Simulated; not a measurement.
**The ZnS/CdS superlattice along [001]: levels across the interface**

How do the two sides of the ZnS/CdS superlattice along [001] line up? Spin–orbit coupling is left out of the bands throughout.

Program: an electronic-structure code. Level of theory: DFT, LDA, plane-wave PAW, scalar-relativistic; PAW set soft_1. Results are calculated unless marked as measured.

Report form: the programs' logs are mostly left out.

## Step 1: Set-up

The cell holds 16 atoms: 4 Zn, 8 S and 4 Cd. Its edges and angles: a = 3.973 Å, b = 3.973 Å, c = 22.474 Å, α = 90.0°, β = 90.0°, γ = 90.0°. It derives from ZnS and CdS. How the cell was made: superlattice; lower half ZnS; upper half CdS; 8 atomic planes a side; in-plane lattice 5.6185 Å as the cubic edge; in-plane lattice (Å): 5.6185. The structure's axis is c.

## Step 2: Relaxing the atoms

Atoms near a foreign or missing neighbour move off the ideal sites, so they are relaxed first.

Contents of input.yaml:

```yaml
crystal:
  lattice:
    - [3.9728794501, 0.0, 0.0]
    - [0.0, 3.9728794501, 0.0]
    - [0.0, 0.0, 22.474]
  atoms:
    - { symbol: Zn, position: [0.0, 0.0, 0.0] }
    - { symbol: S, position: [0.5, 0.0, 0.0574892098] }
    - { symbol: Zn, position: [0.5, 0.5, 0.1149784195] }
    - { symbol: S, position: [0.0, 0.5, 0.1724676293] }
    - { symbol: Zn, position: [0.0, 0.0, 0.229956839] }
    - { symbol: S, position: [0.5, 0.0, 0.2874460488] }
    - { symbol: Zn, position: [0.5, 0.5, 0.3449352585] }
    - { symbol: S, position: [0.0, 0.5, 0.4024244683] }
    - { symbol: Cd, position: [0.0, 0.0, 0.459913678] }
    - { symbol: S, position: [0.5, 0.0, 0.5274244683] }
    - { symbol: Cd, position: [0.5, 0.5, 0.5949352585] }
    - { symbol: S, position: [0.0, 0.5, 0.6624460488] }
    - { symbol: Cd, position: [0.0, 0.0, 0.729956839] }
    - { symbol: S, position: [0.5, 0.0, 0.7974676293] }
    - { symbol: Cd, position: [0.5, 0.5, 0.8649784195] }
    - { symbol: S, position: [0.0, 0.5, 0.9324892098] }
kpoints:
  mp_grid: { grid: [6, 6, 1] }
scf:
  occupations: { method: fermi_dirac, width: 0.02 }
  n_extra_bands: 16
hamiltonian:
  xc: lda
  pseudopotentials: { kind: paw, paw: { folder: soft_1 }, xc_functional: pbe }
output:
  forces: true
relax:
  f_tol: 0.03
  max_steps: 40
  cell: { fix: [a, b, angles] }
```

Run with:

```sh
$ dft run input.yaml --threads 4 --pin off --max-ram 11264MiB --backend cpu --events-out ev --progress --plain --runs-dir out
```

The job ended after 31 s (4 threads of Intel Xeon 6975P-C (Granite Rapids), shared host; peak memory 1.2 GiB; 2 min of CPU time).

Relaxation path:

```
step  energy less that of the first step (eV)  largest force component (eV/Å)  pressure (GPa)  volume (Å³)
   1                                   0.0000                          1.5068           -2.98       354.72
   2                                  -0.4365                          0.4324           -1.63       345.31
   3                                  -0.4676                          0.0333           -1.02       341.96
   4                                  -0.4678                          0.0021           -1.04       342.08
  5*                                  -0.4648                          0.0021           -1.05       342.08
```

Relaxation steps marked * repeat the geometry before them on a plane-wave basis chosen anew for their cell, so energy and pressure can jump there.

The run keeps the 4 symmetry operations that it works with, so distortions that break them were not tested.

```
     cell as run  before   after  change
           a (Å)   3.973   3.973  +0.0 %
           b (Å)   3.973   3.973  +0.0 %
           c (Å)  22.474  21.673  -3.6 %
volume (Å³/atom)   22.17   21.38  -3.6 %
```

The atoms that moved most (Å, as changes of fractional coordinates times the final cell):

```csv
atom,dx,dy,dz,length
S8,0.000,0.000,-0.220,0.220
S16,0.000,0.000,0.220,0.220
Cd15,0.000,0.000,0.188,0.188
Zn7,0.000,0.000,-0.186,0.186
S14,0.000,0.000,0.162,0.162
S6,0.000,0.000,-0.160,0.160
Cd13,0.000,0.000,0.135,0.135
Zn5,0.000,0.000,-0.134,0.134
```

This step gave:

- free energy: -52424.2314 eV
- Fermi energy: 7.362 eV
- gap by band count: 1.294 eV
- symmetry operations: 4
- pressure: -1.045 GPa

The relaxation ends with a largest force component of 0.0021 eV/Å.

## Step 3: Layer-resolved bands, DOS and potential

The main run: states along the in-plane path, weighed by the side they lie on, with the projected DOS and the planar potential.

Contents of input.yaml:

```yaml
crystal:
  lattice:
    - [3.9728794501, 0.0, 0.0]
    - [0.0, 3.9728794501, 0.0]
    - [0.0, 0.0, 21.6731927524]
  atoms:
    - { symbol: Zn, position: [0.0, 0.0, -0.0014464303] }
    - { symbol: S, position: [0.5, 0.0, 0.054864297] }
    - { symbol: Zn, position: [0.5, 0.5, 0.1111551753] }
    - { symbol: S, position: [0.0, 0.5, 0.1674633982] }
    - { symbol: Zn, position: [0.0, 0.0, 0.2237709091] }
    - { symbol: S, position: [0.5, 0.0, 0.2800583765] }
    - { symbol: Zn, position: [0.5, 0.5, 0.3363589442] }
    - { symbol: S, position: [0.0, 0.5, 0.3922695907] }
    - { symbol: Cd, position: [0.0, 0.0, 0.4612549803] }
    - { symbol: S, position: [0.5, 0.0, 0.5299864057] }
    - { symbol: Cd, position: [0.5, 0.5, 0.598717212] }
    - { symbol: S, position: [0.0, 0.5, 0.6674533504] }
    - { symbol: Cd, position: [0.0, 0.0, 0.7361858063] }
    - { symbol: S, position: [0.5, 0.0, 0.804921998] }
    - { symbol: Cd, position: [0.5, 0.5, 0.87365296] }
    - { symbol: S, position: [0.0, 0.5, 0.9426424511] }
kpoints:
  mp_grid: { grid: [6, 6, 2] }
scf:
  occupations: { method: fermi_dirac, width: 0.02 }
  n_extra_bands: 18
hamiltonian:
  xc: lda
  pseudopotentials: { kind: paw, paw: { folder: soft_1 }, xc_functional: pbe }
output:
  forces: true
  stress: true
  write_potential: true
  volumetric_format: []
  dos:
    projected: true
    de: 0.05
    e_range: [-30, 12]
    nscf_kmesh: { grid: [10, 10, 2] }
    method: { smearing: { sigma: 0.1, scheme: gaussian } }
  eigenstates:
    kpoints:
      - [0.5, 0.5, 0.0]
      - [0.46428571, 0.46428571, 0.0]
      - [0.42857143, 0.42857143, 0.0]
      - [0.39285714, 0.39285714, 0.0]
      - [0.35714286, 0.35714286, 0.0]
      - [0.32142857, 0.32142857, 0.0]
      # [... 26 more points ...]
      - [0.5, 0.4, 0.0]
      - [0.5, 0.45, 0.0]
    e_range: [-8.0, 6.0]
    unfold:
      supercell_matrix: [[1, 0, 0], [0, 1, 0], [0, 0, 1]]
      layers: { axis: 3, edges: [0.11247, 0.28996, 0.60245, 0.78996] }
```

Run time: 53 s. Hardware: 4 threads; peak memory 1.7 GiB; 3.5 min of CPU time.

Numbers from this step:

```
free energy                                    : -52424.2331 eV
symmetry operations                            : 8
pressure                                       : -1.043 GPa
gap on the k-mesh                              : 1.294 eV
zero of energy                                 : valence-band maximum
share of occupied states in no projected shell : 0.0113 of the occupied states in the window
```

A(k,E), total over k along the path and E. Zero: valence-band maximum.

Ten even steps from '0' (0.2 eV⁻¹) to '9' (20.7 eV⁻¹), each cell a mean:
```
21111112221111111112222222332221112
11222223322100000111000000012223211
22223332232111111110000000112321122
33332211112222222211111111122333333
11110000111122222122211222210001111
00000000000112221111111111000000000
00000000000000000000000000000000000
00000000000000000000000000000000000
00000000000000000000000000000000000
00000000000000000000000000000000000
00000000011223333222110000000000000
00000012333322222223344433310000000
00012433222233333332223444444321000
34553221233322222322222111233445543
65432223232222222222110011112333456
11122222211110001111111000000011111
11112211111111111111011111111111111
22222222111100000111221222222222222
22221110000000000000112211111222222
33322222211111111111222222222222333
99999999888888888888899999999999999
44444444444444444444433444444444444
```
Columns: k along the path (Å⁻¹) from 0 to 2.70; rows upwards: E (eV) from -7.04 to 6.11.

A(k,E), ZnS middle over k along the path and E. Zero: valence-band maximum.

Ten even steps from '_' (0.03 eV⁻¹) to '@' (7.31 eV⁻¹), each cell a mean:
```
........____........__________________....________..::::..............
..............::....__________________..______________................
..____..........::::..______________..__________________..::..______..
........__________..::..............________________......__..........
____________________........__........::::..........__________________
________________________............__________________________________
______________________________________________________________________
______________________________________________________________________
______________________________________________________________________
______________________________________________________________________
____________________....................______________________________
____________............................::::::..........______________
________..::................................::------::....::..________
::::::::......__................................__..::::......::::::::
--::....................::::::::::......________________..::......::--
..............::........__________..________________________..........
__________....________________________________________________________
______..............________________......____................________
::::::::......__________________________....................::::::::::
------::::::::::::::::..............::::::::::::::::::::::::::::------
%%%%@@@@@@@@@@@@%%%%%%%%%%%%%%%%%%%%%%%%%%@@@@@@@@@@@@@@@@@@@@@@@@%%%%
------------------======================------------------------------
```
Columns: k along the path (Å⁻¹) from 0 to 2.70; rows upwards: E (eV) from -7.04 to 6.11.

A(k,E), CdS middle over k along the path and E. Zero: valence-band maximum.

Ten even steps from '_' (0.03 eV⁻¹) to '@' (2.32 eV⁻¹), each cell a mean:
```
..........::--------::--::::..::::----========----==++++--::..........
..::--------==++**++==--..........--==--::..________..------====--::..
========++++==--::::--::----------::..__....______......----------====
****++++++++==--....::--::::::::::::::::....::......::--++****++++****
::::--::......::::......::::::::::..........::----------......----::::
..________________::..................::::--::::::::..______________..
____________________....____..____....________________________________
________________________....__....____________________________________
____________________________..________________________________________
____________________________..________________________________________
__________________..::==++++++++++==----::::......____________________
____________..--++++++++==----------==++++**########**::..____________
______..==****++==------++******++++++======----====++@@%%++--..______
**##%%%%**==----==******====--====++----::::--::::::::--++##%%@@%%##**
@@%%**++++++++++==--::....::::::....--::::..............::--++++**%%@@
......::::----::::..::....______..::..::--....________________........
------====--::::::::..................::..::::::::::::::--------------
++====--------::::::................::::------====================++++
__________________________________________................____________
______________________________________________________________________
......__________________________________________________________......
%%######**++==--::::::................::::--====++++++++**##########%%
```
Columns: k along the path (Å⁻¹) from 0 to 2.70; rows upwards: E (eV) from -7.04 to 6.11.

Peaks of A(k,E) at the labelled points: for each region the eleven nearest the zero at most, each over 6 % of that point's highest, less those above the energy where the solved bands run out; weight and spread sum the levels within three half widths or 0.3 eV, so near peaks share levels. Peaks of the spectral function, the first 40 of 90 rows:

```csv
point,weight on,E (eV),A (1/eV),weight near the peak,rms spread of levels (eV)
M,total,-6.19,22.79,20,0.234
M,total,-5.05,9.492,4,0.027
M,total,-4.15,9.253,4,0.003
M,total,-2.39,18.8,14,0.196
M,total,3.23,4.734,2,0.002
M,total,4.13,12.88,6,0.029
M,total,4.75,6.472,4,0.119
M,total,4.95,6.29,4,0.119
M,total,5.63,5.158,4,0.185
M,total,5.99,5.142,4,0.185
M,ZnS middle,-6.19,8.3,7.379,0.251
M,ZnS middle,-5.03,3.603,1.575,0.021
M,ZnS middle,-2.69,2.677,2.176,0.185
M,ZnS middle,-2.07,2.269,1.711,0.184
M,ZnS middle,3.23,0.607,0.248,0.002
M,ZnS middle,4.15,1.944,0.9,0.028
M,ZnS middle,4.97,1.457,0.71,0.094
M,ZnS middle,5.63,1.392,1.17,0.186
M,ZnS middle,5.99,1.542,1.17,0.186
M,CdS middle,-6.77,3.044,1.442,0.039
M,CdS middle,-4.15,2.843,1.318,0.002
M,CdS middle,-2.39,4.525,2.643,0.121
M,CdS middle,3.23,1.118,0.483,0.002
M,CdS middle,4.13,2.71,1.25,0.023
M,CdS middle,4.75,1.444,0.724,0.103
M,CdS middle,5.63,0.61,0.376,0.181
M,CdS middle,5.99,0.413,0.376,0.181
Γ,total,-2.57,8.164,6,0.185
Γ,total,-2.23,6.66,8,0.312
Γ,total,-1.85,6.214,4,0.184
Γ,total,-1.23,10.55,6,0.095
Γ,total,-0.47,9.006,4,0.049
Γ,total,-0.03,7.582,5,0.2
Γ,total,1.29,2.521,1,0
Γ,total,2.59,4.881,4,0.196
Γ,total,2.97,5.413,6,0.338
Γ,total,3.41,5.667,4,0.251
Γ,total,3.69,4.125,5,0.319
Γ,ZnS middle,-6.09,6.625,4.789,0.183
Γ,ZnS middle,-3.73,1.025,0.423,0.019
```

The DOS has structure finer than the step of the table below, so its rows give means over 0.5 eV, whole bins alone (the curve runs from -14.9 to 5.89 eV). Peaks (eV: height): total -7.71: 59.6, -7.41: 65.8, -6.41: 59.1, -6.11: 70.4; S 3p -7.81: 4.33, -6.51: 4.91, -4.31: 7.21, -1.61: 14.7; Zn 3d -6.41: 53.7, -6.11: 68.1; Cd 4d -7.71: 54.8, -7.41: 64.0; S 3s -12.11: 30.4.

* holds the states left over by the projection beside any projected weight of its own, shared among the starred shells. DOS against E, zero at the valence-band maximum; means over each step; 7 of 9 lines; values in states/eV/cell:

| E (eV) | total | S 3p | Zn 3d | Cd 4d | S 3s | Cd 5s | Zn 4s |
| --- | --- | --- | --- | --- | --- | --- | --- |
| -14.0 | 0 | 0 | 0 | 0 | 0 | 0 | 0 |
| -13.5 | 0.0532 | 1.8e-4 | 1.9e-4 | 8.1e-5 | 0.0338 | 8.9e-4 | 0.0178 |
| -13.0 | 1.96 | 0.0142 | 0.0206 | 0.00829 | 1.33 | 0.0704 | 0.502 |
| -12.5 | 11.5 | 0.0623 | 0.228 | 0.374 | 9.03 | 0.894 | 0.914 |
| -12.0 | 18.4 | 0.0447 | 0.543 | 1.04 | 15.7 | 0.570 | 0.367 |
| -11.5 | 0.0690 | 1.8e-4 | 0.00477 | 0.00127 | 0.0614 | 6.1e-4 | 4.1e-4 |
| -11.0 | 0 | 0 | 0 | 0 | 0 | 0 | 0 |
| -10.5 | 0 | 0 | 0 | 0 | 0 | 0 | 0 |
| -10.0 | 0 | 0 | 0 | 0 | 0 | 0 | 0 |
| -9.5 | 0 | 0 | 0 | 0 | 0 | 0 | 0 |
| -9.0 | 0 | 0 | 0 | 0 | 0 | 0 | 0 |
| -8.5 | 2.6e-4 | 2.4e-5 | 0 | 2.3e-4 | 0 | 0 | 0 |
| -8.0 | 19.1 | 1.43 | 0.0401 | 17.5 | 0.0179 | 0.0712 | 0.0142 |
| -7.5 | 49.9 | 1.70 | 0.329 | 47.3 | 0.201 | 0.199 | 0.0707 |
| -7.0 | 10.6 | 0.302 | 0.459 | 9.04 | 0.581 | 0.182 | 0.0278 |
| -6.5 | 40.4 | 3.01 | 35.9 | 0.838 | 0.114 | 0.0349 | 0.419 |
| -6.0 | 38.7 | 0.784 | 36.7 | 0.352 | 0.411 | 0.0752 | 0.269 |
| -5.5 | 1.44 | 0.160 | 1.13 | 0.0171 | 0.0709 | 0.0121 | 0.0479 |
| -5.0 | 5.51 | 3.36 | 0.584 | 0.0716 | 0.150 | 0.149 | 1.13 |
| -4.5 | 9.39 | 5.71 | 0.744 | 0.181 | 0.335 | 1.29 | 1.01 |
| -4.0 | 7.81 | 4.66 | 0.479 | 0.323 | 0.417 | 1.43 | 0.383 |
| -3.5 | 3.90 | 2.39 | 0.268 | 0.206 | 0.334 | 0.424 | 0.196 |
| -3.0 | 7.50 | 5.92 | 0.406 | 0.217 | 0.248 | 0.247 | 0.166 |
| -2.5 | 11.6 | 9.64 | 0.423 | 0.379 | 0.230 | 0.236 | 0.165 |
| -2.0 | 13.8 | 11.9 | 0.420 | 0.451 | 0.156 | 0.166 | 0.110 |
| -1.5 | 14.7 | 12.8 | 0.444 | 0.519 | 0.113 | 0.111 | 0.0760 |
| -1.0 | 12.9 | 11.4 | 0.364 | 0.525 | 0.0723 | 0.0669 | 0.0436 |
| -0.5 | 7.28 | 6.47 | 0.215 | 0.319 | 0.0293 | 0.0234 | 0.0171 |
| 0.0 | 1.44 | 1.29 | 0.0457 | 0.0665 | 0.00293 | 0.00181 | 0.00178 |
| 0.5 | 9.7e-4 | 8.8e-4 | 0 | 0 | 0 | 0 | 0 |
| 1.0 | 0.00673 | 2.6e-4 | 0 | 0 | 0.00227 | 0.00300 | 0.00113 |
| 1.5 | 0.0798 | 0.0144 | 2.1e-4 | 2.9e-4 | 0.0206 | 0.0360 | 0.00690 |
| 2.0 | 0.314 | 0.0696 | 5.3e-4 | 0.00157 | 0.0712 | 0.133 | 0.0297 |
| 2.5 | 0.805 | 0.182 | 9.1e-4 | 0.00234 | 0.147 | 0.320 | 0.0931 |
| 3.0 | 3.28 | 0.612 | 0.00418 | 0.00450 | 0.356 | 0.985 | 0.514 |
| 3.5 | 7.38 | 1.21 | 0.0120 | 0.0106 | 0.501 | 1.32 | 1.35 |
| 4.0 | 10.2 | 1.69 | 0.0143 | 0.0179 | 0.438 | 1.99 | 1.38 |
| 4.5 | 9.66 | 1.74 | 0.0138 | 0.0164 | 0.280 | 1.54 | 1.56 |
| 5.0 | 8.15 | 1.38 | 0.0111 | 0.0122 | 0.105 | 0.967 | 1.11 |
| 5.5 | 10.3 | 1.23 | 0.00930 | 0.0146 | 0.0601 | 0.767 | 0.829 |

This run's widths, added to any smearing of the DOS itself: Gaussian 0.1 eV, Lorentzian 0.05 eV plus 0.05 an eV of depth. Intensity against binding energy, zero at the valence-band maximum; values in % of the maximum within 13 eV:

| binding energy (eV) | 21.2 eV | 60 eV | 1486.7 eV | 5414.7 eV |
| --- | --- | --- | --- | --- |
| -1.0 | 0.978 | 0.197 | 0.226 | 0.239 |
| -0.5 | 1.59 | 0.251 | 0.287 | 0.298 |
| 0.0 | 11.5 | 0.874 | 0.941 | 0.844 |
| 0.5 | 50.9 | 3.23 | 3.44 | 3.02 |
| 1.0 | 85.1 | 5.20 | 5.59 | 5.10 |
| 1.5 | 94.2 | 5.59 | 6.10 | 5.76 |
| 2.0 | 86.6 | 5.18 | 5.79 | 5.91 |
| 2.5 | 68.5 | 4.43 | 5.18 | 6.06 |
| 3.0 | 44.3 | 3.24 | 3.99 | 5.17 |
| 3.5 | 23.1 | 2.61 | 3.53 | 5.84 |
| 4.0 | 35.4 | 3.76 | 5.31 | 9.95 |
| 4.5 | 39.2 | 4.12 | 5.87 | 10.5 |
| 5.0 | 26.6 | 4.19 | 5.61 | 7.40 |
| 5.5 | 12.2 | 6.60 | 8.39 | 5.97 |
| 6.0 | 39.3 | 28.7 | 37.9 | 19.9 |
| 6.5 | 52.0 | 34.4 | 43.3 | 25.2 |
| 7.0 | 36.0 | 41.0 | 42.8 | 41.4 |
| 7.5 | 78.7 | 99.1 | 99.2 | 99.2 |
| 8.0 | 41.4 | 48.1 | 48.2 | 48.2 |
| 8.5 | 8.90 | 10.1 | 10.3 | 10.5 |
| 9.0 | 3.79 | 4.22 | 4.45 | 4.75 |
| 9.5 | 2.17 | 2.40 | 2.67 | 3.18 |
| 10.0 | 1.43 | 1.63 | 1.99 | 2.83 |
| 10.5 | 1.03 | 1.30 | 1.86 | 3.33 |
| 11.0 | - | 1.33 | 2.39 | 5.33 |
| 11.5 | - | 2.19 | 5.02 | 13.1 |
| 12.0 | - | 6.07 | 15.8 | 43.8 |
| 12.5 | - | 4.71 | 12.8 | 36.7 |
| 13.0 | - | 1.84 | 4.93 | 14.1 |
| 13.5 | - | 0.843 | 2.01 | 5.42 |
| 14.0 | - | 0.509 | 1.07 | 2.69 |
| 14.5 | - | 0.364 | 0.699 | 1.65 |

(Continued in part 2 of 2.)

[Logs are printed without paths, hosts, clocks, repeated set-up lines and the standing remarks that a program may print on its own settings, such as how far it seeks lower states.]

[Hosts, paths, dates, database ids (printed as entryN), source tags and the programs' standing remarks are cut or masked in the printed files.]

[Maps of the electrostatic potential energy from the program leave out the sawtooth potential of an applied field or a dipole correction, so their vacuum need not be flat; work functions include it.]
